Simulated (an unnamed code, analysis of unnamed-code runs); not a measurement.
## V_Si-V_C (Si site 2) axial in SiC (P6_3mc), charge +1

One charge state (+1) of a complex in SiC (P6_3mc), run in a cell of 96 host atoms with 1 Si and 1 C taken out.

Program: the unnamed code. Level of theory: plane-wave PAW DFT, PBE; relaxation and single points of a defect supercell at fixed charge in a uniform background. Results are calculated unless marked as measured.

### Step 1. Starting point

The cell holds 94 atoms: 47 Si and 47 C. Cell: a = 10.718 Å, b = 10.718 Å, c = 10.129 Å, α = 90.0°, β = 90.0°, γ = 120.0°. It derives from SiC (space group P6_3mc). Nearest the centre at fractional (0.667, 0.500, 0.844): Si59 at 2.38 Å, Si83 at 2.38 Å, Si81 at 2.38 Å, C65 at 2.39 Å, C89 at 2.39 Å, C87 at 2.39 Å, C46 at 3.24 Å, C72 at 3.24 Å. The cell carries charge +1.

The host's dielectric constants go in as inputs: (7.02, 7.02, 7.32) for the electrons alone, (10.34, 10.34, 11.03) with the ions, from a response run on this crystal (DFPT, PBE) at that run's own cell.

The cell's shortest repeat is 10.1 Å.

Spin is on, and the cell's moment is fixed at 1 μB.

### Step 2. Relaxation, PBE

Each atom starts 0.05 Å or so off its site in a random direction: a symmetric start keeps its symmetry, and would miss off-centre moves and Jahn–Teller distortions. Forces are taken at the zone centre alone. The cell holds 1 electron fewer than the neutral one, with a uniform background that keeps it neutral on the whole. The electron count is odd, so at least one spin is unpaired; this run locks the moment at 1 μB.

File qp1_M1.relax_smeared/input.yaml:

```yaml
crystal:
  lattice:
    - [4.64120669, 2.67960199, 0.0]
    - [-4.64120674, 2.6796019, 0.0]
    - [0.0, 0.0, 10.12919782]
  atoms:
    - { symbol: Si, position: [0.0, 0.0, 0.49984857] }
    - { symbol: Si, position: [0.33333333, 0.66666667, 0.49984857] }
    - { symbol: Si, position: [0.66666667, 0.33333333, 0.49984857] }
    - { symbol: Si, position: [0.0, 0.66666667, 0.24990381] }
    - { symbol: Si, position: [0.33333333, 0.33333333, 0.24990381] }
    - { symbol: Si, position: [0.66666667, 0.0, 0.24990381] }
    - { symbol: Si, position: [0.0, 0.33333333, 0.74990381] }
    - { symbol: Si, position: [0.33333333, 0.0, 0.74990381] }
    - { symbol: Si, position: [0.66666667, 0.66666667, 0.74990381] }
    - { symbol: Si, position: [0.0, 0.0, 0.99984857] }
    - { symbol: Si, position: [0.33333333, 0.66666667, 0.99984857] }
    - { symbol: Si, position: [0.66666667, 0.33333333, 0.99984857] }
    - { symbol: C, position: [0.0, 0.0, 0.18730338] }
    - { symbol: C, position: [0.33333333, 0.66666667, 0.18730338] }
    - { symbol: C, position: [0.66666667, 0.33333333, 0.18730338] }
    - { symbol: C, position: [0.0, 0.0, 0.68730338] }
    - { symbol: C, position: [0.33333333, 0.66666667, 0.68730338] }
    - { symbol: C, position: [0.66666667, 0.33333333, 0.68730338] }
    - { symbol: C, position: [0.0, 0.66666667, 0.43794423] }
    - { symbol: C, position: [0.33333333, 0.33333333, 0.43794423] }
    - { symbol: C, position: [0.66666667, 0.0, 0.43794423] }
    - { symbol: C, position: [0.0, 0.33333333, 0.93794423] }
    - { symbol: C, position: [0.33333333, 0.0, 0.93794423] }
    - { symbol: C, position: [0.66666667, 0.66666667, 0.93794423] }
  supercell: [2, 2, 1]
  defects: [{ vacancy: 79 }, { vacancy: 94 }]
total_charge: 1
basis:
  ecutwfc: 420
  xc_grid: 2
hamiltonian:
  xc: pbe
kpoints:
  mp_grid: { grid: [1, 1, 1] }
magnetization:
  spin_polarized: true
  initial_magnetization: 1
  spin_locking: { lock_magnetization: hard }
scf:
  occupations: { method: fermi_dirac, width: 0.01 }
  max_iter: 60
output:
  forces: true
  charged_corrections:
    epsilon: [7.02, 7.02, 7.32]
    static_epsilon: [10.34, 10.34, 11.03]
    defect_position: [0.666667, 0.5, 0.843928]
relax:
  f_tol: 0.01
  max_steps: 80
  random_displacement: { amplitude: 0.05, seed: 6173 }
checkpoint:
  write: "../qp1_M1.relax_smeared.run"
  compress: false
  write_wavefunctions: true
  write_every: 100000
```

Command:

```sh
dft run input.yaml --threads 4 --pin off --max-ram 14131MiB --backend cpu --events-out ev --progress --plain --runs-dir out
```

Numbers of over 12 decimals in the logs are rounded to 6 here.

Output:

```text
[... repeated set-up lines and file paths are left out, and long positions are rounded to six places ...]
Engine: dft, aarch64-unknown-linux-gnu
Pseudopotentials: kind: paw
Pseudopotential: Si, paw, valence charge 4, recommended cutoff 420 eV (normal), Si.paw
Pseudopotential: C, paw, valence charge 4, recommended cutoff 420 eV (normal), C.paw
Functional definition: PBE
  parameter kappa = 0.804
  parameter beta = 0.066725
  exchange = pbe_x(kappa = kappa, mu = beta*pi^2/3)
  correlation = pbe_c(beta = beta)
Crystal: 94 atoms, lattice volume = 1007.781 Å³
Basis set: ecut = 420 eV, 19671 PW (Γ), exchange–correlation on 144×144×144 points (8 copies of the dense FFT grid, shifted against one another)
Bands: 282, of which v1, the nominal top of the filled ones, is band 188 counted from 1 (187 counted from 0)
Symmetry: 1 space group operations
k-points: 1
Non-local potential: Si, projectors of the file, l = 0: 2, l = 1: 2, l = 2: 2
Non-local potential: C, projectors of the file, l = 0: 2, l = 1: 2, l = 2: 1
PAW form: soft (Blöchl's): semilocal exchange-correlation on the pseudo side does not see the compensation charge
PAW one-centre angular grid: Si, 110 points (default); XC on 64 Gauss nodes
PAW one-centre angular grid: C, 110 points (default); XC on 64 Gauss nodes
Initial density: superposition of atomic densities (chi_scale 0.1, normalization cell)
Starting moments: Σ|m| = 1 μB on 94 of 94 sites
Initial wavefunctions: pseudopotential atomic-orbital guess
Functional: x = pbe(κ = 0.804, μ = 0.219515), c = pbe(β = 0.066725)
SCF iter   1: F=—  HF=-41778.392252 eV  |F-HF|=—  |Δ(HF+E_count)|=         —  Δρ=7.57e-2 (↑7.57e-2 ↓7.54e-2)  dr2=3.02e2  dr2_m=1.80e-1  M=1.000 μB ∫|m|=1.017 μB  β_m=0.30  ethr=3.10e-3  ⟨swp⟩=6.0  Hψ=2332  notcnv=0  defer=170
preconditioner: auto → Resta (q_TF=auto, 2.314 Å⁻¹)  ε∞=4.2  [insulator: Δε(μ)=0.116 eV  Ē_g=12.589 eV  σ=0.010 eV  W_gap=0.99  n_scr=210 (ndim 8)  ℏωp=22.7 eV  f_vac=0.000  D(μ)=0.72/eV (n_scr^D=0)  ε∞_Penn≈4.2]
spin=Collinear: Resta preconditioning applied to the charge; magnetization (m = ρ↑ − ρ↓) channel mixes plain (no charge-response kernel on spin).
SCF iter   2: F=—  HF=-41717.786523 eV  |F-HF|=—  |Δ(HF+E_count)|=    6.06e1  Δρ=4.11e-2 (↑4.10e-2 ↓4.11e-2)  dr2=8.38e1  dr2_m=8.88e-2  M=1.000 μB ∫|m|=1.039 μB  β_m=0.45  ethr=3.10e-3  ⟨swp⟩=3.0  Hψ=1059  notcnv=0  defer=170
SCF iter   3: F=—  HF=-41697.156368 eV  |F-HF|=—  |Δ(HF+E_count)|=    2.06e1  Δρ=1.88e-2 (↑1.88e-2 ↓1.67e-2)  dr2=1.78e1  dr2_m=4.80e-2  M=1.000 μB ∫|m|=1.066 μB  β_m=0.43  ethr=3.10e-3  ⟨swp⟩=3.0  Hψ=1049  notcnv=0  defer=176
SCF iter   4: F=—  HF=-41694.875310 eV  |F-HF|=—  |Δ(HF+E_count)|=    2.28e0  Δρ=1.01e-2 (↑1.01e-2 ↓8.87e-3)  dr2=3.14e0  dr2_m=3.81e-2  M=1.000 μB ∫|m|=1.140 μB  β_m=0.54  ethr=3.10e-3  ⟨swp⟩=2.5  Hψ=673  notcnv=0  defer=176
SCF iter   5: F=—  HF=-41694.824303 eV  |F-HF|=—  |Δ(HF+E_count)|=   5.10e-2  Δρ=7.74e-3 (↑7.74e-3 ↓5.15e-3)  dr2=2.51e0  dr2_m=3.75e-2  M=1.000 μB ∫|m|=1.108 μB  β_m=0.52  ethr=8.37e-4  ⟨swp⟩=2.5  Hψ=685  notcnv=0  defer=176
SCF iter   6: F=—  HF=-41694.679350 eV  |F-HF|=—  |Δ(HF+E_count)|=   1.45e-1  Δρ=4.70e-3 (↑4.70e-3 ↓2.03e-3)  dr2=7.61e-1  dr2_m=3.08e-2  M=1.000 μB ∫|m|=1.181 μB  β_m=0.46  ethr=6.70e-4  ⟨swp⟩=2.5  Hψ=661  notcnv=0  defer=176
SCF iter   7: F=—  HF=-41694.678240 eV  |F-HF|=—  |Δ(HF+E_count)|=   1.11e-3  Δρ=3.18e-3 (↑3.18e-3 ↓8.27e-4)  dr2=2.79e-1  dr2_m=1.90e-2  M=1.000 μB ∫|m|=1.266 μB  β_m=0.44  ethr=2.03e-4  ⟨swp⟩=2.0  Hψ=534  notcnv=0  defer=176
SCF iter   8: F=—  HF=-41694.673421 eV  |F-HF|=—  |Δ(HF+E_count)|=   4.82e-3  Δρ=1.99e-3 (↑1.99e-3 ↓6.57e-4)  dr2=5.15e-2  dr2_m=1.32e-2  M=1.000 μB ∫|m|=1.309 μB  β_m=0.72  ethr=7.44e-5  ⟨swp⟩=1.5  Hψ=394  notcnv=0  defer=176
SCF iter   9: F=—  HF=-41694.711041 eV  |F-HF|=—  |Δ(HF+E_count)|=   3.76e-2  Δρ=1.23e-3 (↑1.23e-3 ↓7.64e-4)  dr2=1.98e-2  dr2_m=7.38e-3  M=1.000 μB ∫|m|=1.641 μB  β_m=0.86  ethr=1.37e-5  ⟨swp⟩=3.0  Hψ=763  notcnv=0  defer=176
SCF iter  10: F=—  HF=-41694.725410 eV  |F-HF|=—  |Δ(HF+E_count)|=   1.44e-2  Δρ=1.09e-3 (↑1.09e-3 ↓5.03e-4)  dr2=1.67e-2  dr2_m=4.75e-3  M=1.000 μB ∫|m|=1.816 μB  β_m=0.93  ethr=5.29e-6  ⟨swp⟩=2.5  Hψ=751  notcnv=0  defer=176
SCF iter  11: F=—  HF=-41694.737515 eV  |F-HF|=—  |Δ(HF+E_count)|=   1.21e-2  Δρ=4.86e-4 (↑4.86e-4 ↓2.26e-4)  dr2=6.43e-3  dr2_m=5.20e-4  M=1.000 μB ∫|m|=2.036 μB  β_m=0.85  ethr=4.44e-6  ⟨swp⟩=3.0  Hψ=911  notcnv=0  defer=176
SCF iter  12: F=—  HF=-41694.737564 eV  |F-HF|=—  |Δ(HF+E_count)|=   4.90e-5  Δρ=1.78e-4 (↑1.78e-4 ↓9.03e-5)  dr2=1.20e-3  dr2_m=5.68e-5  M=1.000 μB ∫|m|=2.084 μB  β_m=0.93  ethr=1.71e-6  ⟨swp⟩=2.5  Hψ=732  notcnv=0  defer=176
SCF iter  13: F=—  HF=-41694.738450 eV  |F-HF|=—  |Δ(HF+E_count)|=   8.87e-4  Δρ=1.34e-4 (↑1.34e-4 ↓2.07e-5)  dr2=3.73e-4  dr2_m=4.34e-5  M=1.000 μB ∫|m|=2.079 μB  β_m=0.91  ethr=3.19e-7  ⟨swp⟩=1.5  Hψ=494  notcnv=0  defer=176
SCF iter  14: F=—  HF=-41694.738482 eV  |F-HF|=—  |Δ(HF+E_count)|=   3.21e-5  Δρ=5.27e-5 (↑5.27e-5 ↓1.02e-5)  dr2=5.56e-5  dr2_m=7.05e-6  M=1.000 μB ∫|m|=2.089 μB  β_m=0.96  ethr=9.95e-8  ⟨swp⟩=2.0  Hψ=699  notcnv=0  defer=176
SCF iter  15: F=—  HF=-41694.738488 eV  |F-HF|=—  |Δ(HF+E_count)|=   5.17e-6  Δρ=8.93e-6 (↑6.19e-6 ↓8.93e-6)  dr2=2.25e-6  dr2_m=2.39e-7  M=1.000 μB ∫|m|=2.095 μB  β_m=0.93  ethr=6.67e-10  ⟨swp⟩=3.0  Hψ=1889  notcnv=0
SCF iter  16: F=—  HF=-41694.738488 eV  |F-HF|=—  |Δ(HF+E_count)|=   1.03e-7  Δρ=4.92e-6 (↑4.92e-6 ↓2.07e-6)  dr2=5.36e-7  dr2_m=7.41e-8  M=1.000 μB ∫|m|=2.095 μB  β_m=0.85  ethr=5.99e-10  ⟨swp⟩=3.5  Hψ=1288  notcnv=0
SCF iter  17: F=-41694.738488 eV  HF=-41694.738488 eV  |F-HF|=4.62e-8  |Δ(HF+E_count)|=   1.04e-7  Δρ=1.40e-6 (↑8.89e-7 ↓1.40e-6)  dr2=6.56e-8  dr2_m=3.83e-9  M=1.000 μB ∫|m|=2.095 μB  ethr=1.43e-10  ⟨swp⟩=3.5  Hψ=1265  notcnv=0
SCF 1 converged in 17 iterations: F = -41694.738488 eV  dr2 = 6.56e-8
  greatest PAW one-centre occupation: 0.677 electrons in one spin orbital (limit 2), on the C atom at site 88 (counted from 0), in its partial waves of l = 0
relax step   1: F+E_penalty+E_count = -41694.73848779 eV  Δ(F+E_penalty+E_count) = +0.000e0 eV  max|allowed force component| = 2.263e0 eV/Å  Δτ_max = 0.0000 Å  (17 SCF iters, dr2 threshold 2.50e-6 eV, accepted)
[... the SCF cycles and remarks between the steps are left out from here to the last step ...]
relax step   2: F+E_penalty+E_count = -41697.34621881 eV  Δ(F+E_penalty+E_count) = -2.608e0 eV  max|allowed force component| = 1.105e0 eV/Å  Δτ_max = 0.1177 Å  (7 SCF iters, dr2 threshold 1.00e-4 eV, accepted)
relax step   3: F+E_penalty+E_count = -41698.25828102 eV  Δ(F+E_penalty+E_count) = -9.121e-1 eV  max|allowed force component| = 1.851e-1 eV/Å  Δτ_max = 0.0689 Å  (7 SCF iters, dr2 threshold 7.63e-5 eV, accepted)
relax step   4: F+E_penalty+E_count = -41698.26023957 eV  Δ(F+E_penalty+E_count) = -1.959e-3 eV  max|allowed force component| = 1.977e-1 eV/Å  Δτ_max = 0.0221 Å  (8 SCF iters, dr2 threshold 2.14e-6 eV, accepted)
relax step   5: F+E_penalty+E_count = -41698.26566474 eV  Δ(F+E_penalty+E_count) = -5.425e-3 eV  max|allowed force component| = 1.292e-2 eV/Å  Δτ_max = 0.0136 Å  (7 SCF iters, dr2 threshold 2.44e-6 eV, accepted)
SCF iter   1: F=—  HF=-41698.264857 eV  |F-HF|=—  |Δ(HF+E_count)|=         —  Δρ=5.73e-5 (↑4.81e-5 ↓5.73e-5)  dr2=1.06e-4  dr2_m=3.70e-6  M=1.000 μB ∫|m|=2.317 μB  β_m=0.30  ethr=2.51e-7  ⟨swp⟩=5.0  Hψ=1270  notcnv=0  defer=176
SCF iter   2: F=—  HF=-41698.264831 eV  |F-HF|=—  |Δ(HF+E_count)|=   2.63e-5  Δρ=3.76e-5 (↑3.22e-5 ↓3.76e-5)  dr2=4.04e-5  dr2_m=1.91e-6  M=1.000 μB ∫|m|=2.317 μB  β_m=0.54  ethr=2.83e-8  ⟨swp⟩=1.0  Hψ=650  notcnv=0  defer=176
SCF iter   3: F=—  HF=-41698.265762 eV  |F-HF|=—  |Δ(HF+E_count)|=   9.31e-4  Δρ=9.90e-6 (↑8.32e-6 ↓9.90e-6)  dr2=3.63e-6  dr2_m=1.39e-7  M=1.000 μB ∫|m|=2.317 μB  β_m=0.54  ethr=1.08e-8  ⟨swp⟩=2.0  Hψ=701  notcnv=0  defer=176
SCF iter   4: F=—  HF=-41698.265761 eV  |F-HF|=—  |Δ(HF+E_count)|=   1.90e-7  Δρ=3.59e-6 (↑2.96e-6 ↓3.59e-6)  dr2=3.01e-7  dr2_m=2.25e-8  M=1.000 μB ∫|m|=2.317 μB  β_m=0.65  ethr=9.68e-10  ⟨swp⟩=2.0  Hψ=676  notcnv=0  defer=176
iter 5 did not close the SCF: its close was put off for a magnetic moment that had not settled (scf_convergence_deferred on its scf_iter line)
SCF iter   5: F=-41698.265761 eV  HF=-41698.265761 eV  |F-HF|=5.28e-9  |Δ(HF+E_count)|=   7.27e-8  Δρ=1.21e-6 (↑9.14e-7 ↓1.21e-6)  dr2=3.69e-8  dr2_m=2.62e-9  M=1.000 μB ∫|m|=2.317 μB  β_m=0.72  ethr=2.67e-11  ⟨swp⟩=4.0  Hψ=1468  notcnv=0
SCF iter   6: F=-41698.265761 eV  HF=-41698.265761 eV  |F-HF|=1.82e-10  |Δ(HF+E_count)|=   9.38e-9  Δρ=3.54e-7 (↑3.54e-7 ↓2.62e-7)  dr2=2.66e-9  dr2_m=3.75e-10  M=1.000 μB ∫|m|=2.317 μB  ethr=9.85e-12  ⟨swp⟩=1.5  Hψ=1307  notcnv=0
SCF 6 converged in 6 iterations: F = -41698.265761 eV  dr2 = 2.66e-9
relax step   6: F+E_penalty+E_count = -41698.26576140 eV  Δ(F+E_penalty+E_count) = -9.666e-5 eV  max|allowed force component| = 8.232e-3 eV/Å  Δτ_max = 0.0015 Å  (6 SCF iters, accepted)
NSCF: frozen V_eff on 1 k-points
the band table was solved once a step of the walk had ended and its energy, with any forces and stress, was formed, with the checks that follow a solve (2739 applications of the Hamiltonian). They found nothing against the state; [...]
SCF converged after 6 iterations
Stability checked in part: among states of this total moment the steps that led to this state did not find it unstable. No probe was made; neither looks for a lower state of another moment (fixed_total_moment; see scf.lower_state_search)
Magnetization: 1.0000 μB (188.0000 up, 187.0000 down)
Absolute magnetization: 2.3227 μB (∫|ρ↑−ρ↓|, with the PAW one-centre terms)
Spin contamination: 0.4203 ħ² per cell (⟨S²⟩ above its minimum at these occupations)
Per-site moments (μB) at R_I (Å): [(-0.000300671, 0.780731), (0.000238868, 0.780246), (9.915713408016095e-5, 0.780647), [... 91 left out ...]
Free energy (F): -41698.265761 eV
Harris-Foulkes:  -41698.265761 eV  (|F-HF|=1.82e-10)
Internal energy: -41698.265761 eV  (E = F + TS)
E sigma→0 (E₀):  -41698.265761 eV
Fermi energy:    9.592548 (↑ 9.611036, ↓ 9.421142) eV
--- Per-component energies (eV) ---
  E_band       = 1183.921092
  E_kinetic    = 6309.422872
  E_local      = -5476.655575  (includes V_loc(G=0)·N_el)
  E_nonlocal   = 2425.913049
  E_hartree    = 1726.605489
  E_xc         = -4928.131148
  E_vxc        = -5100.260851  (∫ρ·V_xc dr)
  E_paw        = -28763.147460  (= ΣΔE_a)
  E_vpaw       = -427.710048  (= ΣTr[D̂ρ^β])
  E_aug_tail   = 0.000569  (compensation charges beyond the density's cutoff)
  E_ewald      = -12992.273558
  E_smearing   = -0.000000  (= −TS)
  E_closure    = -0.000000  (closes the sum)
  E_deformation_potential = 17.440369  (in the stress; not in F)
  Σ components = -41698.265761   (vs F -41698.265761, Δ=0.00e0)
--- Forces (eV/Å), atoms counted from 1 ---
  atom   1  Si     0.00006739     0.00150832    -0.00121147
  atom   2  Si    -0.00005566     0.00066464     0.00017050
  [... 43 atoms left out ...]
  atom  46  C     -0.00124892    -0.00183976     0.00099877
  [... 12 atoms left out ...]
  atom  59  Si    -0.00823196     0.00448748    -0.00104840
  [... 5 atoms left out ...]
  atom  65  C     -0.00020551    -0.00075839    -0.00058121
  [... 4 atoms left out ...]
  atom  70  C      0.00360254    -0.00596758     0.00078084
  [... 1 atom left out ...]
  atom  72  C      0.00422470     0.00040464    -0.00033380
  [... 8 atoms left out ...]
  atom  81  Si    -0.00059090    -0.00267092     0.00190642
  [... 1 atom left out ...]
  atom  83  Si     0.00102847     0.00725728     0.00177480
  [... 3 atoms left out ...]
  atom  87  C     -0.00097970    -0.00109687    -0.00102549
  [... 1 atom left out ...]
  atom  89  C     -0.00017324    -0.00098467     0.00013460
  [... 4 atoms left out ...]
  atom  94  C      0.00245015    -0.00428466     0.00035707
  max |Σ_I F_I| component: 4.19e-5 eV/Å
--- Charged-cell corrections in eV (Makov–Payne, q = +1.000 e, ε = [10.340, 10.340, 11.030]) ---
  F (periodic)     = -41698.265761  (uncorrected; the corrections below are reported, never added to it)
  E_corr1          = +0.194434  (monopole, q²α_M/2ε̄L, of the cell on which ε is isotropic)
  F Makov-Payne    = -41698.071328  (F + E_corr1; no measured alignment; for a localised charge, not one spread in a band: unchecked)
  no potential alignment in this run, which stands beside a crystal: run the host's input off dft write-host-input, and read the two finished runs by dft place-levels (neither reads a slab, a wire or a sheet, whose cell leaves a vacuum)
--- Band table (eV) ---
  k-point 0 ↑: bands = ["-6.2507", "-5.1110", "-5.0684", "-4.9291", [... 274 left out ...] "16.8279", "17.0208", "17.0246", "17.1242"]
  k-point 0 ↓: bands = ["-6.2430", "-5.1007", "-5.0638", "-4.9227", [... 274 left out ...] "16.8456", "17.0241", "17.0312", "17.1265"]
--- Relaxed structure (6 steps of the walk, 6 accepted, 0 SCFs on fresh bases) ---
  F+E_penalty+E_count = -41698.26576140 eV   max|allowed force component| = 8.232e-3 eV/Å
  atoms:
    - { symbol: Si, position: [-0.000118, -0.000597, 0.500420] }
    - { symbol: Si, position: [0.167446, 0.332731, 0.500319] }
    [... 43 atoms left out ...]
    - { symbol: C, position: [-0.003460, 0.663093, 0.938276] }
    [... 12 atoms left out ...]
    - { symbol: Si, position: [0.666586, 0.331563, 1.004008] }
    [... 5 atoms left out ...]
    - { symbol: C, position: [0.665249, 0.316904, 0.681062] }
    [... 4 atoms left out ...]
    - { symbol: C, position: [0.500391, 0.169148, 0.938168] }
    [... 1 atom left out ...]
    - { symbol: C, position: [0.833026, 0.335974, 0.938271] }
    [... 8 atoms left out ...]
    - { symbol: Si, position: [0.499985, 0.499601, 1.004080] }
    [... 1 atom left out ...]
    - { symbol: Si, position: [0.834222, 0.667237, 1.003931] }
    [... 3 atoms left out ...]
    - { symbol: C, position: [0.485659, 0.499545, 0.680504] }
    [... 1 atom left out ...]
    - { symbol: C, position: [0.847898, 0.682195, 0.681064] }
    [... 4 atoms left out ...]
    - { symbol: C, position: [0.830800, 0.829977, 0.938172] }
```

Elapsed: 93 s, on 4 threads of Arm Neoverse V2, shared host; peak memory 1.8 GiB; 6.1 min of CPU time.

Relaxation path:

| step | energy less that of the first step (eV) | largest force component (eV/Å) |
| --- | --- | --- |
| 1 | 0.0000 | 2.2627 |
| 2 | -2.6077 | 1.1049 |
| 3 | -3.5198 | 0.1851 |
| 4 | -3.5218 | 0.1977 |
| 5 | -3.5272 | 0.0129 |
| 6 | -3.5273 | 0.0082 |

The atoms that moved most (Å, from the sites as typed, ahead of the random displacement, the mean shift of all atoms taken out):

| atom | dx | dy | dz | length |
| --- | --- | --- | --- | --- |
| C89 | -0.015 | 0.163 | -0.066 | 0.176 |
| C65 | 0.133 | -0.094 | -0.066 | 0.176 |
| C87 | -0.135 | -0.078 | -0.072 | 0.171 |
| Si59 | 0.010 | -0.008 | 0.039 | 0.041 |
| Si81 | -0.002 | -0.001 | 0.040 | 0.040 |
| Si83 | -0.003 | 0.009 | 0.039 | 0.040 |
| C24 | 0.031 | 0.023 | 0.000 | 0.038 |
| C93 | 0.034 | 0.015 | 0.000 | 0.038 |

The largest force component ends at 0.0082 eV/Å, within the tolerance of 0.01 eV/Å. The energy fell by 3.53 eV, counted from the randomly displaced start.

The atoms nearest to the centre after the run:

| atom | distance (Å) |
| --- | --- |
| Si81 | 2.412 |
| Si83 | 2.418 |
| Si59 | 2.426 |
| C87 | 2.548 |
| C89 | 2.552 |
| C65 | 2.558 |
| C93 | 3.200 |
| C24 | 3.203 |
| C46 | 3.208 |
| C94 | 3.208 |
| C72 | 3.212 |
| C70 | 3.216 |
| Si79 | 3.219 |
| Si31 | 3.221 |
| Si9 | 3.223 |
| Si57 | 3.225 |

(Part 1 of 2 ends here.)

[Logs are printed without paths, hosts, clocks, repeated set-up lines and the standing remarks that a program may print on its own settings, such as how far it seeks lower states.]

[Hosts, paths, dates, database ids (printed as entryN), source tags and the programs' standing remarks are cut or masked in the printed files.]

[A defect's name tells the site on which it was built; relaxed atoms can leave that site.]

[For some hosts the program warned that the k-mesh of the response run may be too coarse for force constants and the static dielectric constant; such warnings are not shown here.]
